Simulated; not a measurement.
## Si3N4 (P6_3/m): Ca_Si, q = −2

Wanted: the geometry of Ca_Si at charge −2 in Si3N4 (P6_3/m), and the states that it brings. We take a cell of 126 host atoms with 1 Si taken out and 1 Ca put in.

Program: an electronic-structure code. Level of theory: plane-wave PAW DFT, PBEsol; relaxation and single points of a defect supercell at fixed charge in a uniform background. Results are calculated unless marked as measured.

## 1. The structure

The cell holds 126 atoms: 53 Si, 72 N and 1 Ca. Cell: a = 13.206 Å, b = 13.206 Å, c = 8.731 Å, α = 90.0°, β = 90.0°, γ = 120.0°. It derives from Si3N4 (space group P6_3/m). Nearest the centre at fractional (0.353, 0.473, 0.583): Ca44 at 0.00 Å, N62 at 1.73 Å, N113 at 1.74 Å, N71 at 1.74 Å, N67 at 1.74 Å, Si86 at 2.91 Å, Si2 at 2.91 Å, Si56 at 3.00 Å. The cell carries charge −2.

Screening for the image-charge correction: ε∞ = (4.29, 4.29, 4.37), ε0 = (8.29, 8.29, 8.25), from a response run on this crystal (DFPT, PBEsol) at that run's own cell.

The cell's shortest repeat is 8.7 Å.

## 2. Geometry, PBEsol

Random displacements of about 0.05 Å break the site symmetry at the start, so that the relaxation can reach a distorted minimum if there is one. Forces are taken at one point at (¼, ¼, ¼). The cell holds 2 electrons more than the neutral one, with a uniform background that keeps it neutral on the whole.

qm2.relax/input.yaml

```yaml
crystal:
  lattice:
    - [11.43668588, 6.60297367, 0.0]
    - [-11.43668588, 6.60297367, 0.0]
    - [0.0, 0.0, 2.91025578]
  atoms:
    - { symbol: Si, position: [0.01950046, 0.80655545, 0.75] }
    - { symbol: Si, position: [0.3528338, 0.47322211, 0.75] }
    - { symbol: Si, position: [0.68616713, 0.13988878, 0.75] }
    - { symbol: Si, position: [0.21294502, 0.01950046, 0.25] }
    - { symbol: Si, position: [0.54627835, 0.68616713, 0.25] }
    - { symbol: Si, position: [0.87961168, 0.3528338, 0.25] }
    - { symbol: Si, position: [0.13988878, 0.45372165, 0.25] }
    - { symbol: Si, position: [0.47322211, 0.12038832, 0.25] }
    - { symbol: Si, position: [0.80655545, 0.78705498, 0.25] }
    - { symbol: Si, position: [0.19344455, 0.21294502, 0.75] }
    - { symbol: Si, position: [0.52677789, 0.87961168, 0.75] }
    - { symbol: Si, position: [0.86011122, 0.54627835, 0.75] }
    - { symbol: Si, position: [0.12038832, 0.6471662, 0.75] }
    - { symbol: Si, position: [0.45372165, 0.31383287, 0.75] }
    - { symbol: Si, position: [0.78705498, 0.98049954, 0.75] }
    - { symbol: Si, position: [0.31383287, 0.86011122, 0.25] }
    - { symbol: Si, position: [0.6471662, 0.52677789, 0.25] }
    - { symbol: Si, position: [0.98049954, 0.19344455, 0.25] }
    - { symbol: "N", position: [0.0, 0.66666667, 0.75] }
    - { symbol: "N", position: [0.33333333, 0.33333333, 0.75] }
    - { symbol: "N", position: [0.66666667, 0.0, 0.75] }
    - { symbol: "N", position: [0.0, 0.33333333, 0.25] }
    - { symbol: "N", position: [0.33333333, 0.0, 0.25] }
    - { symbol: "N", position: [0.66666667, 0.66666667, 0.25] }
    - { symbol: "N", position: [0.21345843, 0.45653274, 0.75] }
    - { symbol: "N", position: [0.54679176, 0.12319941, 0.75] }
    - { symbol: "N", position: [0.8801251, 0.78986608, 0.75] }
    - { symbol: "N", position: [0.09025902, 0.8801251, 0.25] }
    - { symbol: "N", position: [0.42359235, 0.54679176, 0.25] }
    - { symbol: "N", position: [0.75692569, 0.21345843, 0.25] }
    - { symbol: "N", position: [0.12319941, 0.57640765, 0.25] }
    - { symbol: "N", position: [0.45653274, 0.24307431, 0.25] }
    - { symbol: "N", position: [0.78986608, 0.90974098, 0.25] }
    - { symbol: "N", position: [0.21013392, 0.09025902, 0.75] }
    - { symbol: "N", position: [0.54346726, 0.75692569, 0.75] }
    - { symbol: "N", position: [0.87680059, 0.42359235, 0.75] }
    - { symbol: "N", position: [0.1198749, 0.21013392, 0.25] }
    - { symbol: "N", position: [0.45320824, 0.87680059, 0.25] }
    - { symbol: "N", position: [0.78654157, 0.54346726, 0.25] }
    - { symbol: "N", position: [0.24307431, 0.78654157, 0.75] }
    - { symbol: "N", position: [0.57640765, 0.45320824, 0.75] }
    - { symbol: "N", position: [0.90974098, 0.1198749, 0.75] }
  supercell: [1, 1, 3]
  defects: [{ substitution: { at: 43, symbol: Ca } }]
total_charge: -2
basis:
  ecutwfc: 420
  xc_grid: 2
hamiltonian:
  xc: pbesol
  pseudopotentials: { kind: paw, paw: { folder: soft_1 }, xc_functional: pbe }
kpoints:
  mp_grid: { grid: [1, 1, 1], shift: [0.25, 0.25, 0.25] }
scf:
  occupations: { method: fixed }
  max_iter: 60
output:
  forces: true
  charged_corrections: { epsilon: [4.29, 4.29, 4.37], static_epsilon: [8.29, 8.29, 8.25] }
relax:
  f_tol: 0.02
  max_steps: 80
  random_displacement: { amplitude: 0.05, seed: 4462 }
checkpoint:
  write: "../qm2.relax.run"
  compress: false
  write_wavefunctions: true
  write_every: 100000
```

Launch:

```console
dft run input.yaml --threads 4 --pin off --max-ram 15073MiB --backend cpu --events-out ev --progress --plain --runs-dir out
```

Numbers of over 12 decimals in the logs are rounded to 6 here.

The program printed:

```text
[... repeated set-up lines and file paths are left out, and long positions are rounded to six places ...]
Engine: dft, x86_64-unknown-linux-gnu
Pseudopotentials: kind: paw
Pseudopotential: Si, paw, valence charge 4, recommended cutoff 420 eV (normal), soft_1/Si.paw
Pseudopotential: N, paw, valence charge 5, recommended cutoff 420 eV (normal), soft_1/N.paw
Pseudopotential: Ca, paw, valence charge 10, recommended cutoff 420 eV (normal), soft_1/Ca.paw
Functional definition: PBEsol
  exchange = pbesol_x
  correlation = pbesol_c
Crystal: 126 atoms, lattice volume = 1318.628 Å³
Basis set: ecut = 420 eV, 25805 PW (Γ), exchange–correlation on 180×180×120 points (8 copies of the dense FFT grid, shifted against one another)
Bands: 418, of which v1, the nominal top of the filled ones, is band 292 counted from 1 (291 counted from 0)
Symmetry: 1 space group operations
k-points: 1
Non-local potential: Si, projectors of the file, l = 0: 2, l = 1: 2, l = 2: 1
Non-local potential: N, projectors of the file, l = 0: 2, l = 1: 2, l = 2: 1
Non-local potential: Ca, projectors of the file, l = 0: 3, l = 1: 2, l = 2: 2
PAW form: soft (Blöchl's): semilocal exchange-correlation on the pseudo side does not see the compensation charge
PAW frozen core: Si, regenerated for the run's functional, and the local potential with it (the file was generated under x = pbe(κ = 0.804, μ = 0.219515), c = pbe(β = 0.066725))
PAW frozen core: N, regenerated for the run's functional, and the local potential with it (the file was generated under x = pbe(κ = 0.804, μ = 0.219515), c = pbe(β = 0.066725))
PAW frozen core: Ca, regenerated for the run's functional, and the local potential with it (the file was generated under x = pbe(κ = 0.804, μ = 0.219515), c = pbe(β = 0.066725))
PAW one-centre angular grid: Si, 110 points (default); XC on 64 Gauss nodes
PAW one-centre angular grid: N, 110 points (default); XC on 64 Gauss nodes
PAW one-centre angular grid: Ca, 110 points (default); XC on 64 Gauss nodes
Initial density: superposition of atomic densities (chi_scale 0.1, normalization cell, long waves kept (reshape's long-wave potential 0.40 eV rms))
Initial wavefunctions: pseudopotential atomic-orbital guess
Functional: x = pbesol(κ = 0.804, μ = 0.123457), c = pbesol(β = 0.046)
SCF iter   1: F=—  HF=-62210.428133 eV  |F-HF|=—  |Δ(HF+E_count)|=         —  Δρ=1.47e-1  dr2=3.50e2  ethr=3.10e-3  ⟨swp⟩=7.0  Hψ=1959  notcnv=0  defer=122
preconditioner: auto → Resta (q_TF=auto, 2.382 Å⁻¹)  ε∞=3.6  [insulator: Δε(μ)=2.702 eV  Ē_g=15.230 eV  n_scr=282 (ndim 8)  ℏωp=24.5 eV  f_vac=0.010  ε∞_Penn≈3.6]
SCF iter   2: F=—  HF=-62105.974833 eV  |F-HF|=—  |Δ(HF+E_count)|=    1.04e2  Δρ=4.90e-2  dr2=2.54e1  ethr=3.10e-3  ⟨swp⟩=7.0  Hψ=960  notcnv=0  defer=124
SCF iter   3: F=—  HF=-62100.503181 eV  |F-HF|=—  |Δ(HF+E_count)|=    5.47e0  Δρ=2.32e-2  dr2=4.39e0  ethr=3.10e-3  ⟨swp⟩=5.0  Hψ=451  notcnv=0  defer=123
SCF iter   4: F=—  HF=-62099.731598 eV  |F-HF|=—  |Δ(HF+E_count)|=   7.72e-1  Δρ=4.65e-3  dr2=3.95e-1  ethr=7.52e-4  ⟨swp⟩=3.0  Hψ=721  notcnv=0  defer=124
SCF iter   5: F=—  HF=-62099.692431 eV  |F-HF|=—  |Δ(HF+E_count)|=   3.92e-2  Δρ=1.86e-3  dr2=5.44e-2  ethr=6.77e-5  ⟨swp⟩=4.0  Hψ=595  notcnv=0  defer=124
SCF iter   6: F=—  HF=-62099.703231 eV  |F-HF|=—  |Δ(HF+E_count)|=   1.08e-2  Δρ=6.70e-4  dr2=8.10e-3  ethr=9.32e-6  ⟨swp⟩=2.0  Hψ=648  notcnv=0  defer=124
SCF iter   7: F=—  HF=-62099.708301 eV  |F-HF|=—  |Δ(HF+E_count)|=   5.07e-3  Δρ=2.42e-4  dr2=1.21e-3  ethr=1.39e-6  ⟨swp⟩=2.0  Hψ=592  notcnv=0  defer=124
SCF iter   8: F=—  HF=-62099.709620 eV  |F-HF|=—  |Δ(HF+E_count)|=   1.32e-3  Δρ=1.24e-4  dr2=2.61e-4  ethr=2.06e-7  ⟨swp⟩=2.0  Hψ=565  notcnv=0  defer=124
SCF iter   9: F=—  HF=-62099.709846 eV  |F-HF|=—  |Δ(HF+E_count)|=   2.26e-4  Δρ=3.27e-5  dr2=1.82e-5  ethr=4.47e-8  ⟨swp⟩=2.0  Hψ=532  notcnv=0  defer=124
SCF iter  10: F=-62099.709878 eV  HF=-62099.709878 eV  |F-HF|=3.69e-7  |Δ(HF+E_count)|=   3.20e-5  Δρ=1.62e-5  dr2=3.53e-6  ethr=1.71e-9  ⟨swp⟩=5.0  Hψ=1265  notcnv=0
SCF 1 converged in 10 iterations: F = -62099.709878 eV  dr2 = 3.53e-6
  greatest PAW one-centre occupation: 0.997 electrons in one spin orbital (limit 2), on the Ca atom at site 43 (counted from 0), in its partial waves of l = 0
relax step   1: F+E_penalty+E_count = -62099.70987805 eV  Δ(F+E_penalty+E_count) = +0.000e0 eV  max|allowed force component| = 1.344e1 eV/Å  Δτ_max = 0.0000 Å  (10 SCF iters, dr2 threshold 1.00e-5 eV, accepted)
[... the SCF cycles and remarks between the steps are left out from here to the last step ...]
relax step   2: F+E_penalty+E_count = -62109.34970783 eV  Δ(F+E_penalty+E_count) = -9.640e0 eV  max|allowed force component| = 6.270e0 eV/Å  Δτ_max = 0.1760 Å  (6 SCF iters, dr2 threshold 1.00e-4 eV, accepted)
relax step   3: F+E_penalty+E_count = -62113.27756422 eV  Δ(F+E_penalty+E_count) = -3.928e0 eV  max|allowed force component| = 8.920e-1 eV/Å  Δτ_max = 0.1785 Å  (6 SCF iters, dr2 threshold 1.00e-4 eV, accepted)
relax step   4: F+E_penalty+E_count = -62113.43313784 eV  Δ(F+E_penalty+E_count) = -1.556e-1 eV  max|allowed force component| = 6.380e-1 eV/Å  Δτ_max = 0.1767 Å  (6 SCF iters, dr2 threshold 4.97e-5 eV, accepted)
relax step   5: F+E_penalty+E_count = -62113.44678743 eV  Δ(F+E_penalty+E_count) = -1.365e-2 eV  max|allowed force component| = 5.621e-1 eV/Å  Δτ_max = 0.1578 Å  (6 SCF iters, dr2 threshold 2.54e-5 eV, accepted)
relax step   6: F+E_penalty+E_count = -62113.33994973 eV  Δ(F+E_penalty+E_count) = +1.068e-1 eV  max|allowed force component| = 6.274e-1 eV/Å  Δτ_max = 0.2000 Å  (6 SCF iters, dr2 threshold 1.00e-4 eV, rejected (line search))
relax step   7: F+E_penalty+E_count = -62113.50066488 eV  Δ(F+E_penalty+E_count) = -5.388e-2 eV  max|allowed force component| = 6.901e-2 eV/Å  Δτ_max = 0.0868 Å  (8 SCF iters, accepted)
SCF iter   1: F=—  HF=-62113.504050 eV  |F-HF|=—  |Δ(HF+E_count)|=         —  Δρ=5.23e-4  dr2=3.62e-3  ethr=5.41e-6  ⟨swp⟩=5.0  Hψ=810  notcnv=0  defer=124
SCF iter   2: F=—  HF=-62113.503092 eV  |F-HF|=—  |Δ(HF+E_count)|=   9.58e-4  Δρ=2.59e-4  dr2=7.29e-4  ethr=6.20e-7  ⟨swp⟩=2.0  Hψ=717  notcnv=0  defer=124
SCF iter   3: F=—  HF=-62113.502895 eV  |F-HF|=—  |Δ(HF+E_count)|=   1.98e-4  Δρ=8.36e-5  dr2=9.04e-5  ethr=1.25e-7  ⟨swp⟩=2.0  Hψ=588  notcnv=0  defer=121
SCF iter   4: F=—  HF=-62113.502114 eV  |F-HF|=—  |Δ(HF+E_count)|=   7.81e-4  Δρ=2.14e-5  dr2=4.81e-6  ethr=1.55e-8  ⟨swp⟩=2.0  Hψ=588  notcnv=0  defer=121
SCF iter   5: F=—  HF=-62113.502113 eV  |F-HF|=—  |Δ(HF+E_count)|=   2.42e-8  Δρ=5.75e-6  dr2=3.85e-7  ethr=8.24e-10  ⟨swp⟩=2.0  Hψ=589  notcnv=0  defer=121
SCF iter   6: F=-62113.502114 eV  HF=-62113.502114 eV  |F-HF|=1.60e-8  |Δ(HF+E_count)|=   1.25e-7  Δρ=2.32e-6  dr2=6.75e-8  ethr=1.71e-11  ⟨swp⟩=4.0  Hψ=1294  notcnv=0
SCF 8 converged in 6 iterations: F = -62113.502114 eV  dr2 = 6.75e-8
relax step   8: F+E_penalty+E_count = -62113.50211360 eV  Δ(F+E_penalty+E_count) = -1.449e-3 eV  max|allowed force component| = 1.586e-2 eV/Å  Δτ_max = 0.0139 Å  (6 SCF iters, accepted)
NSCF: frozen V_eff on 1 k-points
the band table was solved once a step of the walk had ended and its energy, with any forces and stress, was formed, with the checks that follow a solve (2208 applications of the Hamiltonian). They found nothing against the state; [...]
SCF converged after 6 iterations
Free energy (F): -62113.502114 eV
Harris-Foulkes:  -62113.502114 eV  (|F-HF|=1.60e-8)
Internal energy: -62113.502114 eV  (E = F + TS)
E sigma→0 (E₀):  -62113.502114 eV
Fermi energy:    8.370249 eV
--- Per-component energies (eV) ---
  E_band       = 426.385197
  E_kinetic    = 12228.805780
  E_local      = -18994.840283  (includes V_loc(G=0)·N_el)
  E_nonlocal   = 3756.299618
  E_hartree    = 6696.258648
  E_xc         = -7475.445228
  E_vxc        = -8281.545190  (∫ρ·V_xc dr)
  E_paw        = -36146.799718  (= ΣΔE_a)
  E_vpaw       = -1674.920630  (= ΣTr[D̂ρ^β])
  E_aug_tail   = 0.064915  (compensation charges beyond the density's cutoff)
  E_ewald      = -22181.660472
  E_core_change = 3.814626  (= ΣΔE_core)
  E_smearing   = -0.000000  (= −TS)
  E_closure    = 0.000000  (closes the sum)
  E_deformation_potential = -32.832996  (in the stress; not in F)
  Σ components = -62113.502114   (vs F -62113.502114, Δ=0.00e0)
--- Forces (eV/Å), atoms counted from 1 ---
  atom   1  Si    -0.00206254     0.00371167    -0.00338697
  atom   2  Si     0.01585737    -0.00497658    -0.00199137
  [... 41 atoms left out ...]
  atom  44  Ca     0.01297252    -0.00157740    -0.00109080
  [... 2 atoms left out ...]
  atom  47  Si    -0.00091599    -0.00014853    -0.00334705
  [... 4 atoms left out ...]
  atom  52  Si    -0.00454605     0.00529377    -0.00113580
  [... 3 atoms left out ...]
  atom  56  Si     0.01327855     0.00184690    -0.00113594
  [... 5 atoms left out ...]
  atom  62  N      0.00893739    -0.00880182     0.00218131
  [... 4 atoms left out ...]
  atom  67  N      0.01020124     0.01553121     0.00124393
  [... 3 atoms left out ...]
  atom  71  N     -0.00847920    -0.00226886     0.01101961
  [... 14 atoms left out ...]
  atom  86  Si     0.01415779    -0.00352152     0.00355734
  [... 26 atoms left out ...]
  atom 113  N     -0.00951828    -0.00597331    -0.01384018
  [... 13 atoms left out ...]
  max |Σ_I F_I| component: 6.65e-5 eV/Å
--- Charged-cell corrections in eV (Makov–Payne, q = -2.000 e, ε = [8.290, 8.290, 8.250]) ---
  F (periodic)     = -62113.502114  (uncorrected; the corrections below are reported, never added to it)
  E_corr1          = +0.873158  (monopole, q²α_M/2ε̄L, of the cell on which ε is isotropic)
  F Makov-Payne    = -62112.628956  (F + E_corr1; no measured alignment; for a localised charge, not one spread in a band: unchecked)
  no potential alignment in this run, which stands beside a crystal: run the host's input off dft write-host-input, and read the two finished runs by dft place-levels (neither reads a slab, a wire or a sheet, whose cell leaves a vacuum)
--- Band table (eV) ---
  k-point 0: bands = ["-28.0658", "-9.9571", "-9.9173", "-9.8076", [... 410 left out ...] "17.1789", "17.2020", "17.2359", "17.2675"]
--- Relaxed structure (8 steps of the walk, 7 accepted, 0 SCFs on fresh bases) ---
  F+E_penalty+E_count = -62113.50211360 eV   max|allowed force component| = 1.586e-2 eV/Å
  atoms:
    - { symbol: Si, position: [0.019075, 0.804733, 0.247630] }
    - { symbol: Si, position: [0.354504, 0.477722, 0.247292] }
    [... 41 atoms left out ...]
    - { symbol: Ca, position: [0.363155, 0.472790, 0.583089] }
    [... 2 atoms left out ...]
    - { symbol: Si, position: [0.554186, 0.692659, 0.409558] }
    [... 4 atoms left out ...]
    - { symbol: Si, position: [0.187640, 0.200497, 0.583038] }
    [... 3 atoms left out ...]
    - { symbol: Si, position: [0.454517, 0.306829, 0.583034] }
    [... 5 atoms left out ...]
    - { symbol: N, position: [0.326484, 0.297623, 0.582966] }
    [... 4 atoms left out ...]
    - { symbol: N, position: [0.193570, 0.453260, 0.583020] }
    [... 3 atoms left out ...]
    - { symbol: N, position: [0.446258, 0.559458, 0.380753] }
    [... 14 atoms left out ...]
    - { symbol: Si, position: [0.354511, 0.477722, 0.918799] }
    [... 26 atoms left out ...]
    - { symbol: N, position: [0.446311, 0.559492, 0.785406] }
    [... 13 atoms left out ...]
```

Elapsed: 4.1 min, on 4 threads of Intel Xeon Platinum 8259CL at 2.50GHz (Skylake/Cascade Lake), shared host; peak memory 3.2 GiB.

Relaxation path:

```tsv
step	energy less that of the first step (eV)	largest force component (eV/Å)
1	0.0000	13.4374
2	-9.6398	6.2702
3	-13.5677	0.8920
4	-13.7233	0.6380
5	-13.7369	0.5621
6	-13.6301	0.6274
7	-13.7908	0.0690
8	-13.7922	0.0159
```

Relaxation step 6 was tried and not accepted.

The atoms that moved most (Å, from the sites as typed, ahead of the random displacement, the mean shift of all atoms taken out):

```tsv
atom	dx	dy	dz	length
N62	0.328	-0.280	-0.001	0.431
N113	0.113	0.235	0.312	0.406
N71	0.112	0.234	-0.311	0.405
N76	0.006	-0.267	0.000	0.267
N67	-0.192	-0.152	0.000	0.245
N119	0.002	0.165	0.036	0.169
N35	0.002	0.165	-0.036	0.169
Si52	0.074	-0.119	0.000	0.140
```

The largest force component ends at 0.0159 eV/Å, within the tolerance of 0.02 eV/Å. The energy fell by 13.79 eV, counted from the randomly displaced start.

Neighbours of Ca44 at the end:

```tsv
atom	distance (Å)
N71	2.093
N113	2.093
N62	2.113
N67	2.122
N83	2.896
Si86	2.935
Si2	2.936
Si56	2.984
```

(Continued in part 2 of 2.)

[Logs are printed without paths, hosts, clocks, repeated set-up lines and the standing remarks that a program may print on its own settings, such as how far it seeks lower states.]

[Hosts, paths, dates, database ids (printed as entryN), source tags and the programs' standing remarks are cut or masked in the printed files.]

[A defect's name tells the site on which it was built; relaxed atoms can leave that site.]

[For some hosts the program warned that the k-mesh of the response run may be too coarse for force constants and the static dielectric constant; such warnings are not shown here.]
